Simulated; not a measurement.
# ZrB2 (P6/mmm): energy less the reference against volume, fitted and tested on a withheld row

System: ZrB2 (P6/mmm), 2 B and 1 Zr in the cell. From the study “Phonons of ZrB2 (P6/mmm) against volume”.

Method: DFT PBEsol, scalar-relativistic, plane waves, PAW; PAW set soft_1. Settings shared by all rows: cutoff 420 eV, 15×15×12 k-mesh. The PAW files were made for PBE; the program adapts parts of them to the functional of the run, but their partial waves stay those of PBE, an approximation that was not tested in this session. Only the zone centre was solved, so an instability at another wavevector cannot show here.

Each row is one cell with its response, relaxed at fixed volume as far as symmetry leaves anything free; energies are extrapolated to zero smearing, and E0 is that at rest; shape and atoms are relaxed in each cell where symmetry leaves them free; all runs use 15×15×12 k points and Methfessel-Paxton smearing of 0.2 eV.

The table, with one value held back:

| volume (Å³/atom) | energy less the reference (meV/atom) |
| --- | --- |
| 9.0692 | 93.34 |
| 9.2707 | 57.65 |
| 9.4723 | 31.31 |
| 9.6738 | ? |
| 9.8753 | 3.25 |
| 9.9761 | 0.80 |
| 10.077 | 0.00 |
| 10.278 | 3.04 |
| 10.48 | 11.78 |
| 10.681 | 25.68 |

**Question.** Fit the rows given and predict the energy less the reference at volume = 9.6738 Å³/atom.

**Law.** Energy against volume follows the Birch–Murnaghan form, which is a polynomial in the Eulerian strain: third order, a cubic in t = (V/9.9761)^(−2/3) − 1. In symbols, E = c0 + c1 t + c2 t² + c3 t³, with energy less the reference in meV/atom.

**Fit.** Least squares on 9 rows gives c0 = 0.80012, c1 = 239.507, c2 = 17908.8 and c3 = -856.625.

| volume (Å³/atom) | t | computed | fit | computed − fit |
| --- | --- | --- | --- | --- |
| 9.0692 | 0.065601 | 93.34 | 93.340 | 0.000 |
| 9.2707 | 0.050104 | 57.65 | 57.650 | 0.000 |
| 9.4723 | 0.035151 | 31.31 | 31.309 | 0.001 |
| 9.8753 | 0.0067933 | 3.25 | 3.253 | -0.003 |
| 9.9761 | 0 | 0.80 | 0.800 | 0.000 |
| 10.077 | -0.0066865 | 0.00 | 0.000 | 0.000 |
| 10.278 | -0.019679 | 3.04 | 3.029 | 0.011 |
| 10.48 | -0.032317 | 11.78 | 11.793 | -0.013 |
| 10.681 | -0.044496 | 25.68 | 25.676 | 0.004 |

The slope vanishes at t = -0.006684, so the minimum lies at V = 9.9761 × (1 + t)^(−3/2) = 10.08 Å³/atom. There B = V d²E/dV² = (4/9)(1 + t)² (d²E/dt²) / V = 250 GPa.

**Prediction.** At volume = 9.6738 Å³/atom, t = 0.020726, so the law predicts 13.449 meV/atom. The computed value is 13.45 meV/atom, within one unit of its last digit of the prediction. The row lies between fitted rows, so this is an interpolation. The miss is of the size of the rounding of the printed values.

Measured cost of this study's runs, whether or not they are used above (PBEsol, ZrB2, 3 atoms, k-mesh 15×15×12, cutoff 420 eV), all on 4 threads of Intel Xeon at 2.60GHz (Ice Lake), shared host:

| run | runs | wall time |
| --- | --- | --- |
| cell relaxation | 11 | 3.2 to 7 s each |
| DFPT phonons | 10 | 14 to 16 s each |

[Hosts, paths, dates, database ids (printed as entryN), source tags and the programs' standing remarks are cut or masked in the printed files.]
